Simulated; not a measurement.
**The (110) face of CsCl-type BaZn (8-atom slab): surface electronic structure**

Wanted: the bands by layer, the work function or ionisation potential, and valence spectra of the (110) face of CsCl-type BaZn (8-atom slab).

Calculated with an electronic-structure code; DFT, PBEsol, plane-wave PAW, default files, scalar-relativistic, in the first sound run; inputs show where later runs differ.

## 1. Set-up

The cell holds 8 atoms: 4 Ba and 4 Zn. Cell: a = 4.079 Å, b = 5.768 Å, c = 22.652 Å, α = 90.0°, β = 90.0°, γ = 90.0°. It derives from BaZn. How the cell was made: stoichiometric; both faces alike. Regions: L1, 2 atoms (1 Ba and 1 Zn); L2, 2 atoms (1 Ba and 1 Zn); L3, 2 atoms (1 Ba and 1 Zn); rest, 2 atoms (1 Ba and 1 Zn). Vacuum lies along c.

## 2. Relaxing the atoms

Levels and vacuum steps follow bond lengths, so the atoms are relaxed first. 4 atoms are held to stand for the bulk.

The input, input.yaml:

```yaml
crystal:
  lattice:
    - [4.07851334, 0.0, 0.0]
    - [0.0, 5.7678888797, 0.0]
    - [0.0, 0.0, 22.6518333196]
  atoms:
    - { symbol: Ba, position: [1.0, 0.0, 0.69097424] }
    - { symbol: Zn, position: [0.5, 0.5, 0.69097424] }
    - { symbol: Ba, position: [1.0, 0.5, 0.56365808] }
    - { symbol: Zn, position: [0.5, 0.0, 0.56365808] }
    - { symbol: Ba, position: [1.0, 0.0, 0.43634192] }
    - { symbol: Zn, position: [0.5, 0.5, 0.43634192] }
    - { symbol: Ba, position: [1.0, 0.5, 0.30902576] }
    - { symbol: Zn, position: [0.5, 0.0, 0.30902576] }
kpoints:
  mp_grid: { grid: [8, 6, 1] }
scf:
  occupations: { method: fermi_dirac, width: 0.05 }
  n_extra_bands: 8
hamiltonian:
  xc: pbesol
  pseudopotentials: { kind: paw }
output:
  forces: true
  write_potential: true
  volumetric_format: []
relax:
  f_tol: 0.03
  max_steps: 45
  constraints: [{ sites: [2, 3, 4, 5] }]
```

On the command line:

```console
$ dft run input.yaml --threads 4 --pin off --max-ram 12288MiB --backend cpu --events-out ev --progress --plain --runs-dir out
```

Numbers of over 12 decimals in the logs are rounded to 6 here.

Output:

```text
scf.n_extra_bands = 8 over 44 filled bands (N_el = 88.0): the run solves 52 bands
Engine: dft, x86_64-unknown-linux-gnu
Pseudopotentials: kind: paw
Pseudopotential: Ba, paw, valence charge 10, recommended cutoff 420 eV (normal), Ba.paw
Pseudopotential: Zn, paw, valence charge 12, recommended cutoff 420 eV (normal), Zn.paw
Functional definition: PBEsol
  exchange = pbesol_x
  correlation = pbesol_c
Crystal: 8 atoms, lattice volume = 532.871 Å³
Basis set: ecut = 420 eV, 10413 PW (Γ), exchange–correlation on 60×80×320 points (8 copies of the dense FFT grid, shifted against one another)
Bands: 52, of which v1, the nominal top of the filled ones, is band 44 counted from 1 (43 counted from 0)
Symmetry: 8 space group operations
Space group: Pmma (ITA 51), of the structure as read, at distance tolerance 8.1e-5 Å
k-points: 20 of 48
Non-local potential: Ba, projectors of the file, l = 0: 3, l = 1: 2, l = 2: 2, l = 3: 2
Non-local potential: Zn, projectors of the file, l = 0: 2, l = 1: 2, l = 2: 3, l = 3: 1
PAW form: soft (Blöchl's): semilocal exchange-correlation on the pseudo side does not see the compensation charge
PAW frozen core: Ba, regenerated for the run's functional, and the local potential with it (the file was generated under x = pbe(κ = 0.804, μ = 0.219515), c = pbe(β = 0.066725))
PAW frozen core: Zn, regenerated for the run's functional, and the local potential with it (the file was generated under x = pbe(κ = 0.804, μ = 0.219515), c = pbe(β = 0.066725))
PAW one-centre angular grid: Ba, 194 points (default); XC on 64 Gauss nodes
PAW one-centre angular grid: Zn, 590 points (default); XC on 64 Gauss nodes
Initial density: superposition of atomic densities (neutral atoms: chi_scale 0, normalization atom), corrected by the library's trained network
Initial wavefunctions: pseudopotential atomic-orbital guess
Functional: x = pbesol(κ = 0.804, μ = 0.123457), c = pbesol(β = 0.046)
SCF iter   1: F=—  HF=-36573.499772 eV  |F-HF|=—  |Δ(HF+E_count)|=         —  Δρ=1.92e-3  dr2=3.72e-2  ethr=1.77e-3  ⟨swp⟩=14.9  Hψ=6936  notcnv=0
preconditioner: auto → LDOS  [metal: Δε(μ)=0.029 eV  Ē_g=8.909 eV  σ=0.050 eV  W_gap=0.14  n_scr=78 (ndim 8)  ℏωp=14.4 eV  f_vac=0.431  D(μ)=9.31/eV (n_scr^D=48)  β→1.0]
SCF iter   2: F=—  HF=-36573.510548 eV  |F-HF|=—  |Δ(HF+E_count)|=   1.08e-2  Δρ=2.98e-3  dr2=3.08e-2  ethr=4.22e-5  ⟨swp⟩=2.6  Hψ=2079  notcnv=0
SCF iter   3: F=—  HF=-36573.501010 eV  |F-HF|=—  |Δ(HF+E_count)|=   9.54e-3  Δρ=1.48e-3  dr2=7.93e-3  ethr=3.50e-5  ⟨swp⟩=2.1  Hψ=1760  notcnv=0
SCF iter   4: F=—  HF=-36573.497510 eV  |F-HF|=—  |Δ(HF+E_count)|=   3.50e-3  Δρ=2.91e-4  dr2=9.97e-4  ethr=9.01e-6  ⟨swp⟩=2.0  Hψ=1620  notcnv=0
SCF iter   5: F=—  HF=-36573.497337 eV  |F-HF|=—  |Δ(HF+E_count)|=   1.74e-4  Δρ=6.53e-5  dr2=6.96e-5  ethr=1.13e-6  ⟨swp⟩=2.0  Hψ=1605  notcnv=0
SCF iter   6: F=-36573.497334 eV  HF=-36573.497336 eV  |F-HF|=1.69e-6  |Δ(HF+E_count)|=   5.61e-7  Δρ=2.21e-5  dr2=5.28e-6  ethr=2.56e-8  ⟨swp⟩=13.1  Hψ=10605  notcnv=0
SCF 1 converged in 6 iterations: F = -36573.497334 eV  dr2 = 5.28e-6
  greatest PAW one-centre occupation: 0.983 electrons in one spin orbital (limit 2), on the Zn atom at site 7 (counted from 0), in its partial waves of l = 2
relax step   1: F+E_penalty+E_count = -36573.49733425 eV  Δ(F+E_penalty+E_count) = +0.000e0 eV  max|allowed force component| = 3.243e-1 eV/Å  Δτ_max = 0.0000 Å  (6 SCF iters, dr2 threshold 2.25e-5 eV, accepted)
Initial density: handed on by an earlier stage of this run
Initial wavefunctions: those handed on with the density
iter 1 solved again at ethr=1.55e-4 eV; its pass at ethr=3.10e-3 eV (dr2=1.37e-1 eV) is discarded
SCF iter   1: F=—  HF=-36573.608896 eV  |F-HF|=—  |Δ(HF+E_count)|=         —  Δρ=1.77e-3  dr2=1.41e-1  ethr=1.55e-4  ⟨swp⟩=1.4  Hψ=3699  notcnv=0
preconditioner: auto → LDOS  [metal: Δε(μ)=0.009 eV  Ē_g=8.974 eV  σ=0.050 eV  W_gap=0.04  n_scr=78 (ndim 8)  ℏωp=14.4 eV  f_vac=0.444  D(μ)=9.06/eV (n_scr^D=44)  β→1.0]
SCF iter   2: F=—  HF=-36573.595941 eV  |F-HF|=—  |Δ(HF+E_count)|=   1.30e-2  Δρ=1.27e-3  dr2=1.20e-2  ethr=1.55e-4  ⟨swp⟩=4.0  Hψ=1995  notcnv=0  defer=2
SCF iter   3: F=—  HF=-36573.603427 eV  |F-HF|=—  |Δ(HF+E_count)|=   7.49e-3  Δρ=2.33e-3  dr2=1.81e-2  ethr=1.37e-5  ⟨swp⟩=2.0  Hψ=1759  notcnv=0
SCF iter   4: F=—  HF=-36573.594850 eV  |F-HF|=—  |Δ(HF+E_count)|=   8.58e-3  Δρ=4.32e-4  dr2=9.21e-4  ethr=1.37e-5  ⟨swp⟩=2.0  Hψ=1821  notcnv=0
SCF iter   5: F=—  HF=-36573.594533 eV  |F-HF|=—  |Δ(HF+E_count)|=   3.17e-4  Δρ=5.32e-5  dr2=2.56e-5  ethr=1.05e-6  ⟨swp⟩=2.0  Hψ=1612  notcnv=0
SCF iter   6: F=-36573.594541 eV  HF=-36573.594541 eV  |F-HF|=5.76e-8  |Δ(HF+E_count)|=   8.40e-6  Δρ=1.29e-5  dr2=2.03e-6  ethr=7.47e-9  ⟨swp⟩=12.6  Hψ=10767  notcnv=0
SCF 2 converged in 6 iterations: F = -36573.594541 eV  dr2 = 2.03e-6
relax step   2: F+E_penalty+E_count = -36573.59454089 eV  Δ(F+E_penalty+E_count) = -9.721e-2 eV  max|allowed force component| = 2.089e-1 eV/Å  Δτ_max = 0.1547 Å  (6 SCF iters, dr2 threshold 6.57e-6 eV, accepted)
SCF iter   1: F=—  HF=-36573.638057 eV  |F-HF|=—  |Δ(HF+E_count)|=         —  Δρ=1.32e-3  dr2=7.86e-2  ethr=8.15e-4  ⟨swp⟩=4.5  Hψ=2407  notcnv=0
preconditioner: auto → LDOS  [metal: Δε(μ)=0.004 eV  Ē_g=8.989 eV  σ=0.050 eV  W_gap=0.02  n_scr=78 (ndim 8)  ℏωp=14.4 eV  f_vac=0.451  D(μ)=8.57/eV (n_scr^D=40)  β→1.0]
SCF iter   2: F=—  HF=-36573.631733 eV  |F-HF|=—  |Δ(HF+E_count)|=   6.32e-3  Δρ=8.89e-4  dr2=5.12e-3  ethr=8.93e-5  ⟨swp⟩=3.2  Hψ=1986  notcnv=0
SCF iter   3: F=—  HF=-36573.635712 eV  |F-HF|=—  |Δ(HF+E_count)|=   3.98e-3  Δρ=1.69e-3  dr2=9.50e-3  ethr=5.82e-6  ⟨swp⟩=2.1  Hψ=1866  notcnv=0
SCF iter   4: F=—  HF=-36573.631175 eV  |F-HF|=—  |Δ(HF+E_count)|=   4.54e-3  Δρ=2.68e-4  dr2=3.32e-4  ethr=5.82e-6  ⟨swp⟩=2.0  Hψ=1599  notcnv=0
SCF iter   5: F=—  HF=-36573.631067 eV  |F-HF|=—  |Δ(HF+E_count)|=   1.08e-4  Δρ=3.79e-5  dr2=1.28e-5  ethr=3.78e-7  ⟨swp⟩=2.0  Hψ=1950  notcnv=0
SCF iter   6: F=-36573.631070 eV  HF=-36573.631070 eV  |F-HF|=1.59e-8  |Δ(HF+E_count)|=   2.78e-6  Δρ=8.77e-6  dr2=9.43e-7  ethr=3.10e-9  ⟨swp⟩=12.2  Hψ=10385  notcnv=0
SCF 3 converged in 6 iterations: F = -36573.631070 eV  dr2 = 9.43e-7
relax step   3: F+E_penalty+E_count = -36573.63107016 eV  Δ(F+E_penalty+E_count) = -3.653e-2 eV  max|allowed force component| = 8.361e-2 eV/Å  Δτ_max = 0.1106 Å  (6 SCF iters, dr2 threshold 2.73e-6 eV, accepted)
[...]
relax step   4: F+E_penalty+E_count = -36573.63572564 eV  Δ(F+E_penalty+E_count) = -4.655e-3 eV  max|allowed force component| = 2.193e-2 eV/Å  Δτ_max = 0.0697 Å  (6 SCF iters, dr2 threshold 1.12e-6 eV, accepted)
iter 1 solved again at ethr=5.63e-10 eV; its pass at ethr=3.10e-3 eV (dr2=4.95e-7 eV) is discarded
SCF iter   1: F=—  HF=-36573.635735 eV  |F-HF|=—  |Δ(HF+E_count)|=         —  Δρ=7.11e-6  dr2=4.95e-7  ethr=5.63e-10  ⟨swp⟩=1.0  Hψ=2560  notcnv=0
preconditioner: auto → LDOS  [metal: Δε(μ)=0.010 eV  Ē_g=8.988 eV  σ=0.050 eV  W_gap=0.05  n_scr=78 (ndim 8)  ℏωp=14.4 eV  f_vac=0.455  D(μ)=8.34/eV (n_scr^D=40)  β→1.0]
SCF iter   2: F=—  HF=-36573.635726 eV  |F-HF|=—  |Δ(HF+E_count)|=   8.85e-6  Δρ=5.66e-6  dr2=1.60e-7  ethr=5.63e-10  ⟨swp⟩=2.0  Hψ=1611  notcnv=0
SCF iter   3: F=—  HF=-36573.635726 eV  |F-HF|=—  |Δ(HF+E_count)|=   1.17e-7  Δρ=8.77e-6  dr2=2.85e-7  ethr=1.14e-10  ⟨swp⟩=10.2  Hψ=7752  notcnv=0
SCF iter   4: F=-36573.635726 eV  HF=-36573.635726 eV  |F-HF|=5.14e-9  |Δ(HF+E_count)|=   1.22e-7  Δρ=8.42e-7  dr2=6.69e-9  ethr=1.14e-10  ⟨swp⟩=8.0  Hψ=7736  notcnv=0
SCF 5 converged in 4 iterations: F = -36573.635726 eV  dr2 = 6.69e-9
relax step   5: F+E_penalty+E_count = -36573.63572584 eV  Δ(F+E_penalty+E_count) = -2.027e-7 eV  max|allowed force component| = 2.199e-2 eV/Å  Δτ_max = 0.0000 Å  (4 SCF iters, accepted)
NSCF: frozen V_eff on 20 k-points
the band table was solved once a step of the walk had ended and its energy, with any forces and stress, was formed, with the checks that follow a solve (4603 applications of the Hamiltonian). They found nothing against the state; the energy, forces and stress were not computed again (output.eigenvalues in the input reference)
WARN: The output density's exchange-correlation potential varies sharply where the density is thin. Do not read a vacuum level from v_tot or v_xc, or from such a field of the output density. On a cell that repeats whose density bears no net charge and no dipole along the vacuum's axis use v_es (v_loc + v_h of the components); under efield.dipole_correction with no amplitude use v_es + v_field, which holds any externa [...]
SCF converged after 4 iterations
Free energy (F): -36573.635726 eV
Harris-Foulkes:  -36573.635726 eV  (|F-HF|=5.14e-9)
Internal energy: -36573.568669 eV  (E = F + TS)
E sigma→0 (E₀):  -36573.602197 eV
Entropy (-TS):   -0.067057 eV (-8.382 meV/atom)
Fermi energy:    2.705975 eV
--- Per-component energies (eV) ---
  E_band       = -628.126679
  E_kinetic    = 1192.914387
  E_local      = -40154.149806  (includes V_loc(G=0)·N_el)
  E_nonlocal   = 2682.022164
  E_hartree    = 19053.775934
  E_xc         = -1204.664318
  E_vxc        = -744.611708  (∫ρ·V_xc dr)
  E_paw        = -27713.100461  (= ΣΔE_a)
  E_vpaw       = -1711.839836  (= ΣTr[D̂ρ^β])
  E_aug_tail   = -0.001452  (compensation charges beyond the density's cutoff)
  E_ewald      = 9565.839729
  E_core_change = 3.795152  (= ΣΔE_core)
  E_smearing   = -0.067057  (= −TS)
  E_closure    = 0.000000  (closes the sum)
  Σ components = -36573.635726   (vs F -36573.635726, Δ=0.00e0)
--- Forces (eV/Å), atoms counted from 1 ---
  atom   1  Ba     0.00000000     0.00000000    -0.00383511
  atom   2  Zn     0.00000000     0.00000000     0.02198518
  atom   3  Ba     0.00000000     0.00000000    -0.21635826
  atom   4  Zn     0.00000000     0.00000000     0.11547240
  atom   5  Ba     0.00000000     0.00000000     0.21635826
  atom   6  Zn     0.00000000     0.00000000    -0.11547240
  atom   7  Ba     0.00000000     0.00000000     0.00383511
  atom   8  Zn     0.00000000     0.00000000    -0.02198518
  max |Σ_I F_I| component: 3.47e-17 eV/Å
--- Band table (eV; the first three rows and the last of 20) ---
  k-point 0: bands = [... 40 lower, 2.2868, 2.4858, 2.9758, 3.0167, 3.0861, 3.1697, 3.4621, 3.5368, ... 4 higher]
  k-point 1: bands = [... 40 lower, 1.8405, 2.1204, 2.5776, 2.9632, 3.2897, 3.4108, 3.4826, 3.5637, ... 4 higher]
  k-point 2: bands = [... 40 lower, 1.1892, 1.6778, 1.8825, 2.6432, 3.3396, 3.5382, 3.7436, 3.7523, ... 4 higher]
  k-point 19: bands = [... 40 lower, 2.3588, 2.3588, 2.7687, 2.7687, 3.1369, 3.1369, 3.7832, 3.7832, ... 4 higher]
--- Relaxed structure (5 steps of the walk, 5 accepted, 0 SCFs on fresh bases) ---
  F+E_penalty+E_count = -36573.63572584 eV   max|allowed force component| = 2.199e-2 eV/Å
  atoms:
    - { symbol: Ba, position: [1.0, 0, 0.684582] }
    - { symbol: Zn, position: [0.5, 0.5, 0.676184] }
    - { symbol: Ba, position: [1.0, 0.5, 0.56365808] }
    - { symbol: Zn, position: [0.5, 0.0, 0.56365808] }
    - { symbol: Ba, position: [1.0, 0.0, 0.43634192] }
    - { symbol: Zn, position: [0.5, 0.5, 0.43634192] }
    - { symbol: Ba, position: [1.0, 0.5, 0.315418] }
    - { symbol: Zn, position: [0.5, 0.0, 0.323816] }
```

Elapsed: 23 s, on 4 threads of Intel Xeon 6975P-C (Granite Rapids), shared host; peak memory 1.4 GiB; 89 s of CPU time.

The steps of the relaxation:

```tsv
step	energy less that of the first step (eV)	largest force component (eV/Å)
1	0.0000	0.3243
2	-0.0972	0.2089
3	-0.1337	0.0836
4	-0.1384	0.0219
5	-0.1384	0.0220
```

The run keeps the 8 symmetry operations that it works with, so distortions that break them were not tested.

The atoms that moved most (Å):

```tsv
atom	dx	dy	dz	length
Zn2	0.000	0.000	-0.335	0.335
Zn8	0.000	0.000	0.335	0.335
Ba7	0.000	0.000	0.145	0.145
Ba1	0.000	0.000	-0.145	0.145
```

This step gave:

| Item | Value |
| --- | --- |
| free energy | -36573.6357 eV |
| energy at zero smearing | -36573.6022 eV |
| smearing term TS | 0.06706 eV |
| Fermi energy | 2.706 eV |
| symmetry operations | 8 |
| work function, upper face | 2.644 eV |
| work function, lower face | 2.644 eV |

The relaxation ends 17 meV an atom lower, with a largest force component of 0.022 eV/Å on the free atoms.

## 3. Layer-resolved bands, DOS and potential

This is the main run. States are solved along the surface zone's path and weighed by where they lie along the normal, since photoemission sees the top layers.

The input, input.yaml:

```yaml
crystal:
  lattice:
    - [4.07851334, 0.0, 0.0]
    - [0.0, 5.7678888797, 0.0]
    - [0.0, 0.0, 22.6518333196]
  atoms:
    - { symbol: Ba, position: [1.0, 0.0, 0.6845816797] }
    - { symbol: Zn, position: [0.5, 0.5, 0.676183694] }
    - { symbol: Ba, position: [1.0, 0.5, 0.56365808] }
    - { symbol: Zn, position: [0.5, 0.0, 0.56365808] }
    - { symbol: Ba, position: [1.0, 0.0, 0.43634192] }
    - { symbol: Zn, position: [0.5, 0.5, 0.43634192] }
    - { symbol: Ba, position: [1.0, 0.5, 0.3154183203] }
    - { symbol: Zn, position: [0.5, 0.0, 0.323816306] }
kpoints:
  mp_grid: { grid: [10, 8, 1] }
scf:
  occupations: { method: fermi_dirac, width: 0.05 }
  n_extra_bands: 16
hamiltonian:
  xc: pbesol
  pseudopotentials: { kind: paw }
output:
  forces: true
  write_potential: true
  volumetric_format: []
  efg: { contact_densities: true }
  dos:
    projected: true
    de: 0.05
    e_range: [-30, 12]
    method: { smearing: { sigma: 0.15, scheme: gaussian } }
  eigenstates:
    kpoints:
      - [0.5, 0.0, 0.0]
      - [0.46428571, 0.0, 0.0]
      - [0.42857143, 0.0, 0.0]
      - [0.39285714, 0.0, 0.0]
      - [0.35714286, 0.0, 0.0]
      - [0.32142857, 0.0, 0.0]
      # [... 40 more points ...]
      - [0.5, 0.1, 0.0]
      - [0.5, 0.05, 0.0]
    e_range: [-8.0, 4.0]
    unfold:
      supercell_matrix: [[1, 0, 0], [0, 1, 0], [0, 0, 1]]
      layers:
        axis: 3
        edges: [0.138833, 0.380079, 0.439538, 0.560462, 0.624119, 0.861167]
```

Output:

```text
[...]
Ba: output.efg is read without spin–orbit coupling, which moves field gradients at and beside such atoms by some per cent and up to a factor of two; PAW files take it under magnetization.noncollinear and magnetization.spin_orbit
[...]
Crystal: 8 atoms, lattice volume = 532.871 Å³
Basis set: ecut = 420 eV, 10413 PW (Γ), exchange–correlation on 60×80×320 points (8 copies of the dense FFT grid, shifted against one another)
Bands: 60, of which v1, the nominal top of the filled ones, is band 44 counted from 1 (43 counted from 0)
Symmetry: 8 space group operations
[...]
k-points: 30 of 80
[...]
SCF iter   1: F=—  HF=-36573.655831 eV  |F-HF|=—  |Δ(HF+E_count)|=         —  Δρ=2.03e-3  dr2=6.60e-2  ethr=1.77e-3  ⟨swp⟩=12.1  Hψ=12129  notcnv=0  defer=30
[...]
SCF iter   8: F=-36573.651704 eV  HF=-36573.651704 eV  |F-HF|=6.80e-9  |Δ(HF+E_count)|=   6.78e-8  Δρ=2.05e-6  dr2=2.82e-8  ethr=1.14e-10  ⟨swp⟩=19.0  Hψ=14251  notcnv=0
SCF 1 converged in 8 iterations: F = -36573.651704 eV  dr2 = 2.82e-8
[...]
NSCF: frozen V_eff on 48 k-points
[...]
SCF converged after 8 iterations
Free energy (F): -36573.651704 eV
[...]
Internal energy: -36573.595625 eV  (E = F + TS)
E sigma→0 (E₀):  -36573.623664 eV
Entropy (-TS):   -0.056079 eV (-7.010 meV/atom)
Fermi energy:    2.703954 eV
[...]
--- Forces (eV/Å), atoms counted from 1 ---
  atom   1  Ba     0.00000000     0.00000000     0.01911961
  atom   2  Zn     0.00000000     0.00000000     0.02304378
  atom   3  Ba     0.00000000     0.00000000    -0.22402779
  atom   4  Zn     0.00000000     0.00000000     0.08268075
  atom   5  Ba     0.00000000     0.00000000     0.22402779
  atom   6  Zn     0.00000000     0.00000000    -0.08268075
  atom   7  Ba     0.00000000     0.00000000    -0.01911961
  atom   8  Zn     0.00000000     0.00000000    -0.02304378
  max |Σ_I F_I| component: 6.94e-18 eV/Å
--- PAW observables at the nuclei: V_zz in 10²¹ V/m², potentials from the cell's mean, atoms counted from 1 ---
  atom   1  Ba V_zz =    +5.463398   η = 0.8650   by run symmetry: allowed
            electrostatic potential = -9615.210212 V   contact ρ = 2062672.050274 e/Å³
  atom   2  Zn V_zz =    +2.932533   η = 0.9869   by run symmetry: allowed
            electrostatic potential = -3936.807158 V   contact ρ = 166304.130924 e/Å³
  atom   3  Ba V_zz =    +1.444496   η = 0.4962   by run symmetry: allowed
            electrostatic potential = -9615.857920 V   contact ρ = 2062670.933860 e/Å³
  atom   4  Zn V_zz =    +0.487983   η = 0.4290   by run symmetry: allowed
            electrostatic potential = -3936.943145 V   contact ρ = 166299.765519 e/Å³
  atom   5  Ba V_zz =    +1.444496   η = 0.4962   by run symmetry: allowed
            electrostatic potential = -9615.857920 V   contact ρ = 2062670.933860 e/Å³
  atom   6  Zn V_zz =    +0.487983   η = 0.4290   by run symmetry: allowed
            electrostatic potential = -3936.943145 V   contact ρ = 166299.765519 e/Å³
  atom   7  Ba V_zz =    +5.463398   η = 0.8650   by run symmetry: allowed
            electrostatic potential = -9615.210212 V   contact ρ = 2062672.050274 e/Å³
  atom   8  Zn V_zz =    +2.932533   η = 0.9869   by run symmetry: allowed
            electrostatic potential = -3936.807158 V   contact ρ = 166304.130924 e/Å³
--- Band table (eV; the first three rows and the last of 30) ---
  k-point 0: bands = [... 40 lower, 2.2921, 2.4898, 2.9783, 3.0157, 3.0906, 3.1740, 3.4842, 3.5430, ... 12 higher]
  k-point 1: bands = [... 40 lower, 2.0113, 2.2624, 2.7237, 2.9773, 3.2988, 3.3374, 3.4189, 3.5545, ... 12 higher]
  k-point 2: bands = [... 40 lower, 1.4939, 1.8682, 2.2382, 2.8725, 3.3010, 3.5287, 3.6393, 3.6430, ... 12 higher]
  k-point 29: bands = [... 40 lower, 2.3701, 2.3701, 2.7809, 2.7809, 3.1395, 3.1395, 3.7850, 3.7850, ... 12 higher]
```

The job ended after 21 s (4 threads; peak memory 1.9 GiB; 82 s of CPU time).

Numbers from this step:

| Property | Result |
| --- | --- |
| free energy | -36573.6517 eV |
| energy at zero smearing | -36573.6237 eV |
| smearing term TS | 0.05608 eV |
| Fermi energy | 2.704 eV |
| zero of energy | Fermi level |
| share of occupied states in no projected shell | 0.0546 of the occupied states in the window |
| DOS at the Fermi level | 6.852 states/eV/cell |
| work function, upper face | 2.64 eV |
| work function, lower face | 2.64 eV |

(Part 1 of 5 ends here.)

[Logs are printed without paths, hosts, clocks, repeated set-up lines and the standing remarks that a program may print on its own settings, such as how far it seeks lower states.]

[Hosts, paths, dates, database ids (printed as entryN), source tags and the programs' standing remarks are cut or masked in the printed files.]

[Maps of the electrostatic potential energy from the program leave out the sawtooth potential of an applied field or a dipole correction, so their vacuum need not be flat; work functions include it.]
